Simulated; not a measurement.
**SbAs (R3m): from the cell to its phonons**

Aim: the vibrations of SbAs (R3m), their spectra, and whether the structure is stable.

Main program and level: unnamed code; DFT PBEsol, scalar-relativistic, plane waves, PAW.

This is a report of a sequence of runs, with most program output left out.

### Step 1. Set-up

The structure is trigonal, space group R3m (No. 160). The conventional cell has a = 4.065 Å, b = 4.065 Å, c = 11.150 Å, α = 90.00°, β = 90.00°, γ = 120.00°. Nearest to Sb lie 6 As at 2.73 to 3.30 Å. Nearest to As lie 6 Sb at 2.73 to 3.30 Å. Farther neighbours are not listed.

As a file:

```cif
data_structure
_symmetry_space_group_name_H-M 'R3m:H'
_symmetry_Int_Tables_number 160
_cell_length_a 4.0654
_cell_length_b 4.0654
_cell_length_c 11.1498
_cell_angle_alpha 90.000
_cell_angle_beta 90.000
_cell_angle_gamma 120.000
_cell_volume 159.59
loop_
_atom_site_label
_atom_site_type_symbol
_atom_site_symmetry_multiplicity
_atom_site_Wyckoff_symbol
_atom_site_fract_x
_atom_site_fract_y
_atom_site_fract_z
_atom_site_occupancy
Sb1 Sb 3 a 0.66667 0.33333 0.10423 1
As1 As 3 a 0.00000 0.00000 0.22910 1
```

### Step 2. Bringing the structure to rest

Harmonic phonons are second derivatives at a point where the forces vanish, and they are wanted at zero stress, so atoms and cell are relaxed first.

Input file input.yaml:

```yaml
crystal:
  lattice:
    - [2.0327141219, 1.1735880455, 3.7165943]
    - [-2.0327141219, 1.1735880455, 3.7165943]
    - [0.0, -2.3471760909, 3.7165943]
  atoms:
    - { symbol: Sb, position: [0.22909841, 0.22909841, 0.22909841] }
    - { symbol: As, position: [0.77089959, 0.77089959, 0.77089959] }
kpoints:
  mp_grid: { grid: [15, 15, 15] }
hamiltonian:
  xc: pbesol
scf:
  occupations: { method: gaussian, width: 0.1 }
output:
  forces: true
  stress: true
  eigenvalues: true
  write_density: true
  write_potential: true
  elf: true
  volumetric_format: npy
relax:
  adjacent_minimum: "off"
  f_tol: 0.005
  max_steps: 80
  cell: { stress_tol: 0.05 }
```

The run is started by

```
dft run input.yaml --threads 4 --pin off --max-ram 14336MiB --backend cpu --events-out ev --progress --plain --runs-dir out
```

It took 55 s on 4 threads of Arm Neoverse V2, shared host; peak memory 0.7 GiB; 3.6 min of CPU time.

Step by step:

```csv
step,energy less that of the first step (eV),largest force component (eV/Å),pressure (GPa),volume (Å³)
1,0.0000,0.1101,-1.67,53.20
2,-0.0129,0.0690,1.67,48.72
3,-0.0274,0.0048,0.05,50.25
4,-0.0292,0.0308,0.06,50.09
5,-0.0282,0.1016,-0.42,50.07
6,-0.0293,0.0009,-0.01,50.02
7*,-0.0287,0.0009,-0.01,50.02
```

Relaxation steps marked * repeat the geometry before them on a plane-wave basis chosen anew for their cell, so energy and pressure can jump there. Relaxation step 5 was tried and not accepted.

Forces are held to the 6 operations that the run works with; a distortion that breaks them can't arise in this run.

```csv
"conventional cell, symmetrised",before,after,change
a (Å),4.065,4.055,-0.3 %
b (Å),4.065,4.055,-0.3 %
c (Å),11.150,10.539,-5.5 %
volume (Å³/atom),26.60,25.01,-6.0 %
```

The atoms that moved most (Å, as changes of fractional coordinates times the final cell):

| atom | dx | dy | dz | length |
| --- | --- | --- | --- | --- |
| Sb1 | 0.000 | 0.000 | 0.049 | 0.049 |
| As2 | 0.000 | 0.000 | -0.049 | 0.049 |

The relaxed structure:

```xyz
2
Lattice="2.0275 1.1706 3.5128 -2.0275 1.1706 3.5128 0.0000 -2.3411 3.5128" Properties=species:S:1:pos:R:3 pbc="T T T"
Sb    0.0000    0.0000    2.4634
As    0.0000    0.0000    8.0752
```

This step gave:

- pressure: -0.006388 GPa
- volume per atom: 25.01 Å³
- gap on the k-mesh: 0 eV

ELF in the ac plane of the conventional cell at fractional y = 0.000, with atoms of Sb and As within 0.2 Å of it. It is the smooth field of the valence electrons, not physical close to the nuclei.

Values, 24 rows by 14 columns, each cell a mean:
```
0.05 0.06 0.08 0.13 0.23 0.32 0.39 0.41 0.37 0.29 0.18 0.11 0.07 0.05
0.17 0.17 0.19 0.25 0.35 0.44 0.50 0.51 0.48 0.41 0.30 0.22 0.18 0.17
0.32 0.33 0.36 0.40 0.46 0.51 0.52 0.53 0.52 0.49 0.44 0.38 0.34 0.32
0.27 0.30 0.36 0.44 0.50 0.49 0.47 0.47 0.48 0.50 0.48 0.40 0.33 0.28
0.06 0.12 0.26 0.37 0.45 0.41 0.33 0.31 0.36 0.44 0.42 0.33 0.20 0.08
0.00 0.03 0.20 0.36 0.41 0.32 0.18 0.15 0.23 0.38 0.40 0.31 0.12 0.01
0.09 0.17 0.32 0.41 0.40 0.25 0.13 0.10 0.17 0.32 0.42 0.39 0.26 0.12
0.41 0.43 0.46 0.44 0.32 0.22 0.19 0.19 0.19 0.25 0.38 0.46 0.46 0.42
0.50 0.46 0.38 0.28 0.26 0.32 0.40 0.43 0.37 0.29 0.25 0.32 0.42 0.49
0.19 0.17 0.15 0.19 0.33 0.48 0.57 0.59 0.54 0.42 0.26 0.16 0.16 0.18
0.05 0.06 0.10 0.22 0.41 0.56 0.64 0.65 0.61 0.51 0.32 0.16 0.08 0.05
0.03 0.05 0.11 0.24 0.43 0.57 0.64 0.66 0.62 0.52 0.35 0.18 0.08 0.04
0.04 0.05 0.11 0.24 0.40 0.49 0.53 0.53 0.52 0.47 0.33 0.18 0.08 0.04
0.07 0.08 0.11 0.22 0.36 0.43 0.44 0.44 0.44 0.41 0.30 0.17 0.09 0.07
0.29 0.25 0.20 0.21 0.30 0.39 0.44 0.44 0.42 0.36 0.26 0.20 0.22 0.27
0.65 0.61 0.50 0.35 0.26 0.28 0.34 0.35 0.32 0.27 0.28 0.41 0.55 0.63
0.66 0.68 0.67 0.57 0.36 0.21 0.16 0.15 0.17 0.26 0.46 0.63 0.69 0.67
0.33 0.43 0.61 0.64 0.50 0.27 0.13 0.10 0.17 0.36 0.58 0.65 0.54 0.36
0.28 0.31 0.55 0.64 0.56 0.37 0.22 0.19 0.27 0.45 0.61 0.62 0.46 0.25
0.42 0.51 0.60 0.62 0.55 0.43 0.35 0.33 0.38 0.48 0.60 0.62 0.57 0.46
0.52 0.53 0.54 0.53 0.48 0.43 0.39 0.37 0.40 0.45 0.50 0.54 0.54 0.52
0.32 0.32 0.32 0.35 0.39 0.41 0.40 0.39 0.40 0.41 0.37 0.33 0.32 0.32
0.10 0.11 0.14 0.20 0.31 0.38 0.41 0.42 0.40 0.36 0.26 0.17 0.12 0.10
0.03 0.04 0.07 0.12 0.22 0.30 0.36 0.37 0.34 0.27 0.17 0.09 0.05 0.04
```
Columns run along a (4.1 Å), rows up along c (10.5 Å), edges of the conventional cell, whose origin can differ from the input's. Atoms in or near the plane, at fractional coordinates: Sb at (0.00, 0.77), As at (0.00, 0.23).

Valence density in the ac plane of the conventional cell at fractional y = 0.000, with atoms of Sb and As within 0.2 Å of it. It is the smooth field of the valence electrons, not physical close to the nuclei.

Ten steps, logarithmic in the rise over the least value, from '_' (0 e/Å³) to '@' (25 e/Å³), each cell a mean:
```
____________....____________
__________........__________
............................
----::..................::--
##**==::....______....--++##
@@%%++::..________....--**%%
##**--::..__________..::==**
--::....____________....::::
....______________________..
__________........__________
__________..........________
________............________
________............________
__________..........________
__________........__________
......__________________....
==--::..____________....::--
@@##==::..__________..--++%%
@@%%++::..________....--**@@
**++--......______....::--++
::........................::
________............________
__________........__________
____________....____________
```
Columns run along a (4.1 Å), rows up along c (10.5 Å), edges of the conventional cell, whose origin can differ from the input's. Atoms in or near the plane, at fractional coordinates: Sb at (0.00, 0.77), As at (0.00, 0.23).

Electrostatic potential energy in the ac plane of the conventional cell at fractional y = 0.000, with atoms of Sb and As within 0.2 Å of it. With pseudopotentials it is smooth inside the atoms' cores, unlike the true potential.

Values in eV, 24 rows by 14 columns, each cell a mean:
```
 14  14  14  13  13  12  11  11  11  12  13  13  14  14
 12  13  13  13  12  11   9   9  10  11  12  13  13  12
  6   7   9  11  11  10   9   8   9  10  11  10   9   7
-12  -9  -3   6  10  10  10  10  10  10   8   2  -6 -11
-16 -16 -15  -4   7  11  12  12  12  10   3 -10 -16 -16
-16 -16 -16  -8   5  11  13  13  12   9   0 -13 -17 -16
-16 -16 -13  -3   8  11  13  13  13  10   4  -8 -15 -16
 -8  -5   1   8  11  12  13  13  13  12  10   5  -2  -7
  9   9  11  12  12  12  12  11  12  12  12  11  10   9
 13  13  13  13  12  11   9   9  10  11  12  13  13  13
 14  14  13  13  11  10   8   8   9  10  12  13  14  14
 14  14  13  12  11   9   8   8   8  10  12  13  14  14
 14  14  13  12  10   8   6   6   7   9  11  13  13  14
 14  14  13  12  10   7   5   4   6   8  11  12  13  14
 13  13  13  12  11   9   8   7   8  10  11  12  13  13
  7   9  10  12  12  12  11  11  11  12  12  11  10   8
 -4  -5   0   8  11  13  13  13  13  12  10   5  -3  -5
 13   7  -5   0   9  12  13  13  13  12   7  -5  -1  11
 14  11  -4  -2   9  12  12  12  12  11   5  -6   3  14
  1  -4  -5   4   9  10  10  10  10  10   8   0  -6  -1
  1   3   7  10  10   8   7   6   7   9  10   9   5   2
 12  12  12  11  10   7   5   4   6   8  11  12  12  12
 14  14  13  12  11   9   7   7   8  10  12  13  13  14
 14  14  14  13  12  11  10  10  11  12  13  13  14  14
```
Columns run along a (4.1 Å; values clipped at the 3rd and 97th percentile), rows up along c (10.5 Å), edges of the conventional cell, whose origin can differ from the input's. Atoms in or near the plane, at fractional coordinates: Sb at (0.00, 0.77), As at (0.00, 0.23).

In this step the volume went from 26.60 to 25.01 Å³/atom.

### Step 3. Relaxing to small forces for the phonons

Phonons need a cell at rest on their own settings, so the relaxation is repeated with tight tolerances on forces and stress on the k mesh and occupations of the first response run.

Input file input.yaml:

```yaml
crystal:
  lattice:
    - [2.0274778854, 1.1705649029, 3.5128497723]
    - [-2.0274778854, 1.1705649029, 3.5128497723]
    - [0.0, -2.3411298059, 3.5128497723]
  atoms:
    - { symbol: Sb, position: [0.2337473978, 0.2337473978, 0.2337473978] }
    - { symbol: As, position: [0.7662506022, 0.7662506022, 0.7662506022] }
kpoints:
  mp_grid: { grid: [15, 15, 15] }
hamiltonian:
  xc: pbesol
scf:
  occupations: { method: methfessel_paxton, width: 0.2 }
output:
  forces: true
  stress: true
  eigenvalues: true
relax:
  adjacent_minimum: "off"
  f_tol: 0.001
  max_steps: 60
  cell: { stress_tol: 0.01 }
```

It took 25 s on 4 threads; peak memory 0.67 GiB; 97 s of CPU time.

Little changed from the start: no atom moved by 0.005 Å and no cell edge by 0.1 %.

This step gave:

```
pressure : 5.95e-4 GPa
```

The largest force component left is 0.67 meV/Å and the pressure is 0.001 GPa, within the tolerances set. The cell now holds 25.01 Å³/atom.

### Step 4. Modes at Γ

The zone centre is the only wavevector solved here; it holds the modes that light can see, as far as symmetry allows. No field response is asked, since the mesh shows no gap.

input.yaml, the sections that differ from step 3:

```yaml
crystal:
  lattice:
    - [2.0278935459, 1.1708048846, 3.5113624308]
    - [-2.0278935459, 1.1708048846, 3.5113624308]
    - [0.0, -2.3416097693, 3.5113624308]
  atoms:
    - { symbol: Sb, position: [0.2337239347, 0.2337239347, 0.2337239347] }
    - { symbol: As, position: [0.7662740653, 0.7662740653, 0.7662740653] }
output:
  eigenvalues: true
phonons:
  method: dfpt
# kpoints, hamiltonian, scf: as in step 3
# relax: removed
```

The job ended after 90 s (4 threads; peak memory 2.6 GiB).

This step gave:

```
sum-rule residual before enforcement                    : 3.83e-5 eV/Å²
point group                                             : 3m
highest optical mode at the zone centre (no LO-TO term) : 173.6 cm⁻¹
lowest optical zone-centre mode                         : 120.2 cm⁻¹
```

Patterns of degenerate modes are one choice out of their space. Modes at Γ, with each element's share of the kinetic energy:

```csv
mode,frequency (cm⁻¹),symmetry,Sb %,As %
1,0.0,acoustic,62,38
2,0.0,acoustic,62,38
3,0.0,acoustic,62,38
4,120.2,E,38,62
5,120.2,E,38,62
6,173.6,A1,38,62
```

Displacements in mode 5 (120.2 cm⁻¹), the largest set to 1:
```
Sb1  0.00 -0.62  0.00
As2  0.00  1.00  0.00
```

Displacements in mode 6 (173.6 cm⁻¹), the largest set to 1:
```
Sb1  0.00  0.00 -0.62
As2  0.00  0.00  1.00
```

Before it was imposed, the acoustic sum rule was missed by 3.8e-5 eV/Å². Small misses are needed for a sound result but don't prove that mesh and cutoff are converged. The lowest optical mode is real, 120 cm⁻¹.

### Step 5. What came out

```
space group after relaxation (within 0.01 Å)            : R3m
volume per atom                                         : 25.0 Å³
electronic character                                    : no gap on this mesh
highest optical mode at the zone centre (no LO-TO term) : 174 cm⁻¹
lowest optical zone-centre mode                         : 120 cm⁻¹
imaginary modes at Γ (the only wavevector solved)       : none
```

**Reading.** The structure is stable against zone-centre distortions, since no mode there is imaginary; other wavevectors were not solved, so zone-boundary instabilities are untested. The optical modes at Γ span 120 to 174 cm⁻¹. No dispersion was computed. With no gap, or one that is small against the smearing, the frequencies hang on the k mesh and the smearing, most of all near Kohn anomalies. A semilocal functional can close a gap that the real compound would have, so the metallic treatment may be an artefact of the level. Spin-orbit coupling is left out, which can matter for the heavy elements here. These are harmonic frequencies at zero temperature: anharmonic shifts, linewidths and thermal expansion are left out.

[Logs are printed without paths, hosts, clocks, repeated set-up lines and the standing remarks that a program may print on its own settings, such as how far it seeks lower states.]

[Hosts, paths, dates, database ids (printed as entryN), source tags and the programs' standing remarks are cut or masked in the printed files.]
